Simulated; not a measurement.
# TiAl2O5 (Cmcm): the host for defect calculations, part 2 of 3

Aim: the runs on the perfect crystal TiAl2O5 (Cmcm) that a defect calculation needs first.

Plane-wave PAW DFT, LDA; single point of the host's primitive cell on a dense mesh (the session's first sound run).

So far: Set-up; Primitive cell on a dense mesh; Self-consistent run.

## 4. Defect free supercell relaxed from its symmetric sites

This cell, the one that will hold the defects, is built from the relaxed host. Its coarser k-points can move the atoms a little, so it is relaxed from the symmetric sites, as the reference for the test of stability.

This step: plane-wave PAW DFT, LDA; relaxation of the defect-free supercell from its symmetric sites.

Contents of pristine.symmetric/input.yaml:

```yaml
crystal:
  lattice:
    - [-10.7217211085, 0.0, 0.0]
    - [3.5739070362, -9.2700145377, 0.0]
    - [0.0, 0.0, 9.5420263533]
  atoms:
    - { symbol: Ti, position: [0.1045468826, 0.3136406477, 0.25] }
    - { symbol: Ti, position: [0.2287864508, 0.1863593523, 0.75] }
    - { symbol: Al, position: [0.1198499278, 0.3595497834, 0.9435507099] }
    - { symbol: Al, position: [0.2134834056, 0.1404502166, 0.0564492901] }
    - { symbol: Al, position: [0.1198499278, 0.3595497834, 0.5564492901] }
    - { symbol: Al, position: [0.2134834056, 0.1404502166, 0.4435507099] }
    - { symbol: O, position: [0.0624543502, 0.1873630506, 0.0664479442] }
    - { symbol: O, position: [0.2708789831, 0.3126369494, 0.9335520558] }
    - { symbol: O, position: [0.2708789831, 0.3126369494, 0.5664479442] }
    - { symbol: O, position: [0.0624543502, 0.1873630506, 0.4335520558] }
    - { symbol: O, position: [0.1516736062, 0.4550208186, 0.1176761701] }
    - { symbol: O, position: [0.1816597272, 0.0449791814, 0.8823238299] }
    - { symbol: O, position: [0.2447627716, 0.234288315, 0.25] }
    - { symbol: O, position: [0.0885705617, 0.265711685, 0.75] }
    - { symbol: O, position: [0.1516736062, 0.4550208186, 0.3823238299] }
    - { symbol: O, position: [0.1816597272, 0.0449791814, 0.6176761701] }
    - { symbol: Ti, position: [0.1045468826, 0.8136406477, 0.25] }
    - { symbol: Ti, position: [0.2287864508, 0.6863593523, 0.75] }
    - { symbol: Al, position: [0.1198499278, 0.8595497834, 0.9435507099] }
    - { symbol: Al, position: [0.2134834056, 0.6404502166, 0.0564492901] }
    - { symbol: Al, position: [0.1198499278, 0.8595497834, 0.5564492901] }
    - { symbol: Al, position: [0.2134834056, 0.6404502166, 0.4435507099] }
    - { symbol: O, position: [0.0624543502, 0.6873630506, 0.0664479442] }
    - { symbol: O, position: [0.2708789831, 0.8126369494, 0.9335520558] }
    - { symbol: O, position: [0.2708789831, 0.8126369494, 0.5664479442] }
    - { symbol: O, position: [0.0624543502, 0.6873630506, 0.4335520558] }
    - { symbol: O, position: [0.1516736062, 0.9550208186, 0.1176761701] }
    - { symbol: O, position: [0.1816597272, 0.5449791814, 0.8823238299] }
    - { symbol: O, position: [0.2447627716, 0.734288315, 0.25] }
    - { symbol: O, position: [0.0885705617, 0.765711685, 0.75] }
[... 60 atom lines left out ...]
    - { symbol: O, position: [0.8183402728, 0.9550208186, 0.1176761701] }
    - { symbol: O, position: [0.8483263938, 0.5449791814, 0.8823238299] }
    - { symbol: O, position: [0.9114294383, 0.734288315, 0.25] }
    - { symbol: O, position: [0.7552372284, 0.765711685, 0.75] }
    - { symbol: O, position: [0.8183402728, 0.9550208186, 0.3823238299] }
    - { symbol: O, position: [0.8483263938, 0.5449791814, 0.6176761701] }
basis:
  ecutwfc: 420
  xc_grid: 2
hamiltonian:
  xc: lda
kpoints:
  mp_grid: { grid: [1, 1, 1] }
scf:
  occupations: { method: fermi_dirac, width: 0.01 }
  max_iter: 80
output:
  forces: true
relax:
  f_tol: 0.01
  max_steps: 60
  escape_saddle: false
checkpoint:
  write: "../pristine.symmetric.run"
  compress: false
  write_wavefunctions: false
  write_every: 100000
```

On the command line:

```console
$ dft run input.yaml --threads 4 --pin off --max-ram 7536MiB --backend cpu --events-out ev --progress --plain --runs-dir out
```

Numbers of over 12 decimals in the logs are rounded to 6 here.

The log of the run:

```text
[... repeated set-up lines and file paths are left out, and long positions are rounded to six places ...]
[...]
Crystal: 96 atoms, lattice volume = 948.387 Å³
Basis set: ecut = 420 eV, 18519 PW (Γ), exchange–correlation on 144×144×128 points (8 copies of the dense FFT grid, shifted against one another)
Bands: 384, of which v1, the nominal top of the filled ones, is band 288 counted from 1 (287 counted from 0)
Symmetry: 24 space group operations
[...]
k-points: 1
[...]
SCF iter   1: F=—  HF=-75179.620785 eV  |F-HF|=—  |Δ(HF+E_count)|=         —  Δρ=1.84e-2  dr2=2.92e0  ethr=1.77e-3  ⟨swp⟩=6.0  Hψ=1613  notcnv=0  defer=14
[...]
SCF iter   8: F=-75178.908381 eV  HF=-75178.908381 eV  |F-HF|=3.35e-7  |Δ(HF+E_count)|=   1.56e-6  Δρ=1.07e-5  dr2=1.14e-6  ethr=4.34e-10  ⟨swp⟩=4.0  Hψ=1132  notcnv=0
SCF 1 converged in 8 iterations: F = -75178.908381 eV  dr2 = 1.14e-6
[...]
relax step   1: F+E_penalty+E_count = -75178.90838108 eV  Δ(F+E_penalty+E_count) = +0.000e0 eV  max|allowed force component| = 2.116e-2 eV/Å  Δτ_max = 0.0000 Å  (8 SCF iters, dr2 threshold 2.50e-6 eV, accepted)
[... the SCF cycles and remarks between the steps are left out from here to the last step ...]
relax step   2: F+E_penalty+E_count = -75178.90876089 eV  Δ(F+E_penalty+E_count) = -3.798e-4 eV  max|allowed force component| = 1.618e-2 eV/Å  Δτ_max = 0.0008 Å  (5 SCF iters, accepted)
SCF iter   1: F=—  HF=-75178.907546 eV  |F-HF|=—  |Δ(HF+E_count)|=         —  Δρ=1.58e-4  dr2=2.48e-4  ethr=1.16e-7  ⟨swp⟩=4.0  Hψ=716  notcnv=0  defer=92
[...]
SCF iter   6: F=-75178.909115 eV  HF=-75178.909115 eV  |F-HF|=5.33e-9  |Δ(HF+E_count)|=   2.53e-8  Δρ=1.24e-6  dr2=1.44e-8  ethr=1.74e-11  ⟨swp⟩=3.0  Hψ=964  notcnv=0
SCF 3 converged in 6 iterations: F = -75178.909115 eV  dr2 = 1.44e-8
relax step   3: F+E_penalty+E_count = -75178.90911493 eV  Δ(F+E_penalty+E_count) = -3.540e-4 eV  max|allowed force component| = 3.950e-3 eV/Å  Δτ_max = 0.0011 Å  (6 SCF iters, accepted)
SCF converged after 6 iterations
Free energy (F): -75178.909115 eV
[...]
Internal energy: -75178.909115 eV  (E = F + TS)
E sigma→0 (E₀):  -75178.909115 eV
Fermi energy:    8.457172 eV
[...]
--- Forces (eV/Å), atoms counted from 1 ---
  atom   1  Ti    -0.00018109    -0.00394565     0.00000000
  atom   2  Ti     0.00018109     0.00394565     0.00000000
  atom   3  Al     0.00117727    -0.00077459    -0.00295075
  atom   4  Al    -0.00117727     0.00077459     0.00295075
  atom   5  Al     0.00117727    -0.00077459     0.00295075
  atom   6  Al    -0.00117727     0.00077459    -0.00295075
  atom   7  O      0.00168059     0.00357414    -0.00395008
  atom   8  O     -0.00168059    -0.00357414     0.00395008
  atom   9  O     -0.00168059    -0.00357414    -0.00395008
  atom  10  O      0.00168059     0.00357414     0.00395008
  atom  11  O      0.00054113    -0.00305081     0.00079271
  atom  12  O     -0.00054113     0.00305081    -0.00079271
  atom  13  O     -0.00122753     0.00170539    -0.00000000
  atom  14  O      0.00122753    -0.00170539    -0.00000000
  atom  15  O      0.00054113    -0.00305081    -0.00079271
  atom  16  O     -0.00054113     0.00305081     0.00079271
  atom  17  Ti    -0.00018109    -0.00394565     0.00000000
  atom  18  Ti     0.00018109     0.00394565     0.00000000
  atom  19  Al     0.00117727    -0.00077459    -0.00295075
  atom  20  Al    -0.00117727     0.00077459     0.00295075
  atom  21  Al     0.00117727    -0.00077459     0.00295075
  atom  22  Al    -0.00117727     0.00077459    -0.00295075
  atom  23  O      0.00168059     0.00357414    -0.00395008
  atom  24  O     -0.00168059    -0.00357414     0.00395008
  atom  25  O     -0.00168059    -0.00357414    -0.00395008
  atom  26  O      0.00168059     0.00357414     0.00395008
  atom  27  O      0.00054113    -0.00305081     0.00079271
  atom  28  O     -0.00054113     0.00305081    -0.00079271
  atom  29  O     -0.00122753     0.00170539    -0.00000000
  atom  30  O      0.00122753    -0.00170539    -0.00000000
  atom  31  O      0.00054113    -0.00305081    -0.00079271
  atom  32  O     -0.00054113     0.00305081     0.00079271
  atom  33  Ti    -0.00018109    -0.00394565     0.00000000
  atom  34  Ti     0.00018109     0.00394565     0.00000000
  atom  35  Al     0.00117727    -0.00077459    -0.00295075
  atom  36  Al    -0.00117727     0.00077459     0.00295075
  atom  37  Al     0.00117727    -0.00077459     0.00295075
  atom  38  Al    -0.00117727     0.00077459    -0.00295075
  atom  39  O      0.00168059     0.00357414    -0.00395008
  atom  40  O     -0.00168059    -0.00357414     0.00395008
[...]
atom  85  Al     0.00117727    -0.00077459     0.00295075
  atom  86  Al    -0.00117727     0.00077459    -0.00295075
  atom  87  O      0.00168059     0.00357414    -0.00395008
  atom  88  O     -0.00168059    -0.00357414     0.00395008
  atom  89  O     -0.00168059    -0.00357414    -0.00395008
  atom  90  O      0.00168059     0.00357414     0.00395008
  atom  91  O      0.00054113    -0.00305081     0.00079271
  atom  92  O     -0.00054113     0.00305081    -0.00079271
  atom  93  O     -0.00122753     0.00170539    -0.00000000
  atom  94  O      0.00122753    -0.00170539    -0.00000000
  atom  95  O      0.00054113    -0.00305081    -0.00079271
  atom  96  O     -0.00054113     0.00305081     0.00079271
  max |Σ_I F_I| component: 4.99e-18 eV/Å
--- Relaxed structure (3 steps of the walk, 3 accepted, 0 SCFs on fresh bases) ---
  F+E_penalty+E_count = -75178.90911493 eV   max|allowed force component| = 3.950e-3 eV/Å
  atoms:
    - { symbol: Ti, position: [0.104655, 0.313730, 0.250000] }
    - { symbol: Ti, position: [0.228678, 0.186270, 0.750000] }
    - { symbol: Al, position: [0.119801, 0.359431, 0.943523] }
    - { symbol: Al, position: [0.213533, 0.140569, 0.056477] }
    - { symbol: Al, position: [0.119801, 0.359431, 0.556477] }
    - { symbol: Al, position: [0.213533, 0.140569, 0.443523] }
    - { symbol: O, position: [0.062478, 0.187390, 0.066474] }
    - { symbol: O, position: [0.270856, 0.312610, 0.933526] }
    - { symbol: O, position: [0.270856, 0.312610, 0.566474] }
    - { symbol: O, position: [0.062478, 0.187390, 0.433526] }
    - { symbol: O, position: [0.151554, 0.454970, 0.117607] }
    - { symbol: O, position: [0.181780, 0.045030, 0.882393] }
    - { symbol: O, position: [0.244782, 0.234155, 0.250000] }
    - { symbol: O, position: [0.088552, 0.265845, 0.750000] }
    - { symbol: O, position: [0.151554, 0.454970, 0.382393] }
    - { symbol: O, position: [0.181780, 0.045030, 0.617607] }
    - { symbol: Ti, position: [0.104655, 0.813730, 0.250000] }
    - { symbol: Ti, position: [0.228678, 0.686270, 0.750000] }
    - { symbol: Al, position: [0.119801, 0.859431, 0.943523] }
    - { symbol: Al, position: [0.213533, 0.640569, 0.056477] }
    - { symbol: Al, position: [0.119801, 0.859431, 0.556477] }
    - { symbol: Al, position: [0.213533, 0.640569, 0.443523] }
    - { symbol: O, position: [0.062478, 0.687390, 0.066474] }
    - { symbol: O, position: [0.270856, 0.812610, 0.933526] }
    - { symbol: O, position: [0.270856, 0.812610, 0.566474] }
    - { symbol: O, position: [0.062478, 0.687390, 0.433526] }
    - { symbol: O, position: [0.151554, 0.954970, 0.117607] }
    - { symbol: O, position: [0.181780, 0.545030, 0.882393] }
    - { symbol: O, position: [0.244782, 0.734155, 0.250000] }
    - { symbol: O, position: [0.088552, 0.765845, 0.750000] }
    - { symbol: O, position: [0.151554, 0.954970, 0.382393] }
    - { symbol: O, position: [0.181780, 0.545030, 0.617607] }
    - { symbol: Ti, position: [0.437988, 0.313730, 0.250000] }
    - { symbol: Ti, position: [0.562012, 0.186270, 0.750000] }
    - { symbol: Al, position: [0.453134, 0.359431, 0.943523] }
    - { symbol: Al, position: [0.546866, 0.140569, 0.056477] }
    - { symbol: Al, position: [0.453134, 0.359431, 0.556477] }
    - { symbol: Al, position: [0.546866, 0.140569, 0.443523] }
    - { symbol: O, position: [0.395811, 0.187390, 0.066474] }
    - { symbol: O, position: [0.604189, 0.312610, 0.933526] }
    - { symbol: O, position: [0.604189, 0.312610, 0.566474] }
    - { symbol: O, position: [0.395811, 0.187390, 0.433526] }
    - { symbol: O, position: [0.484887, 0.454970, 0.117607] }
    - { symbol: O, position: [0.515113, 0.045030, 0.882393] }
    - { symbol: O, position: [0.578115, 0.234155, 0.250000] }
    - { symbol: O, position: [0.421885, 0.265845, 0.750000] }
    - { symbol: O, position: [0.484887, 0.454970, 0.382393] }
    - { symbol: O, position: [0.515113, 0.045030, 0.617607] }
    - { symbol: Ti, position: [0.437988, 0.813730, 0.250000] }
    - { symbol: Ti, position: [0.562012, 0.686270, 0.750000] }
    - { symbol: Al, position: [0.453134, 0.859431, 0.943523] }
    - { symbol: Al, position: [0.546866, 0.640569, 0.056477] }
    - { symbol: Al, position: [0.453134, 0.859431, 0.556477] }
    - { symbol: Al, position: [0.546866, 0.640569, 0.443523] }
    - { symbol: O, position: [0.395811, 0.687390, 0.066474] }
    - { symbol: O, position: [0.604189, 0.812610, 0.933526] }
    - { symbol: O, position: [0.604189, 0.812610, 0.566474] }
    - { symbol: O, position: [0.395811, 0.687390, 0.433526] }
    - { symbol: O, position: [0.484887, 0.954970, 0.117607] }
    - { symbol: O, position: [0.515113, 0.545030, 0.882393] }
    - { symbol: O, position: [0.578115, 0.734155, 0.250000] }
    - { symbol: O, position: [0.421885, 0.765845, 0.750000] }
    - { symbol: O, position: [0.484887, 0.954970, 0.382393] }
    - { symbol: O, position: [0.515113, 0.545030, 0.617607] }
    - { symbol: Ti, position: [0.771322, 0.313730, 0.250000] }
    - { symbol: Ti, position: [0.895345, 0.186270, 0.750000] }
    - { symbol: Al, position: [0.786467, 0.359431, 0.943523] }
    - { symbol: Al, position: [0.880199, 0.140569, 0.056477] }
    - { symbol: Al, position: [0.786467, 0.359431, 0.556477] }
    - { symbol: Al, position: [0.880199, 0.140569, 0.443523] }
[...]
- { symbol: O, position: [0.818220, 0.454970, 0.382393] }
    - { symbol: O, position: [0.848446, 0.045030, 0.617607] }
    - { symbol: Ti, position: [0.771322, 0.813730, 0.250000] }
    - { symbol: Ti, position: [0.895345, 0.686270, 0.750000] }
    - { symbol: Al, position: [0.786467, 0.859431, 0.943523] }
    - { symbol: Al, position: [0.880199, 0.640569, 0.056477] }
    - { symbol: Al, position: [0.786467, 0.859431, 0.556477] }
    - { symbol: Al, position: [0.880199, 0.640569, 0.443523] }
    - { symbol: O, position: [0.729144, 0.687390, 0.066474] }
    - { symbol: O, position: [0.937522, 0.812610, 0.933526] }
    - { symbol: O, position: [0.937522, 0.812610, 0.566474] }
    - { symbol: O, position: [0.729144, 0.687390, 0.433526] }
    - { symbol: O, position: [0.818220, 0.954970, 0.117607] }
    - { symbol: O, position: [0.848446, 0.545030, 0.882393] }
    - { symbol: O, position: [0.911448, 0.734155, 0.250000] }
    - { symbol: O, position: [0.755218, 0.765845, 0.750000] }
    - { symbol: O, position: [0.818220, 0.954970, 0.382393] }
    - { symbol: O, position: [0.848446, 0.545030, 0.617607] }
```

The job ended after 9.2 s (4 threads of Intel Xeon 6975P-C (Granite Rapids), shared host; peak memory 1.4 GiB).

No atom moved by 0.005 Å in the relaxation.

(Continued in part 3 of 3.)

[Logs are printed without paths, hosts, clocks, repeated set-up lines and the standing remarks that a program may print on its own settings, such as how far it seeks lower states.]

[Hosts, paths, dates, database ids (printed as entryN), source tags and the programs' standing remarks are cut or masked in the printed files.]

[Runs of the host that timed out are not shown.]

[For some hosts the program warned that the k-mesh of the response run may be too coarse for force constants and the static dielectric constant; such warnings are not always shown.]
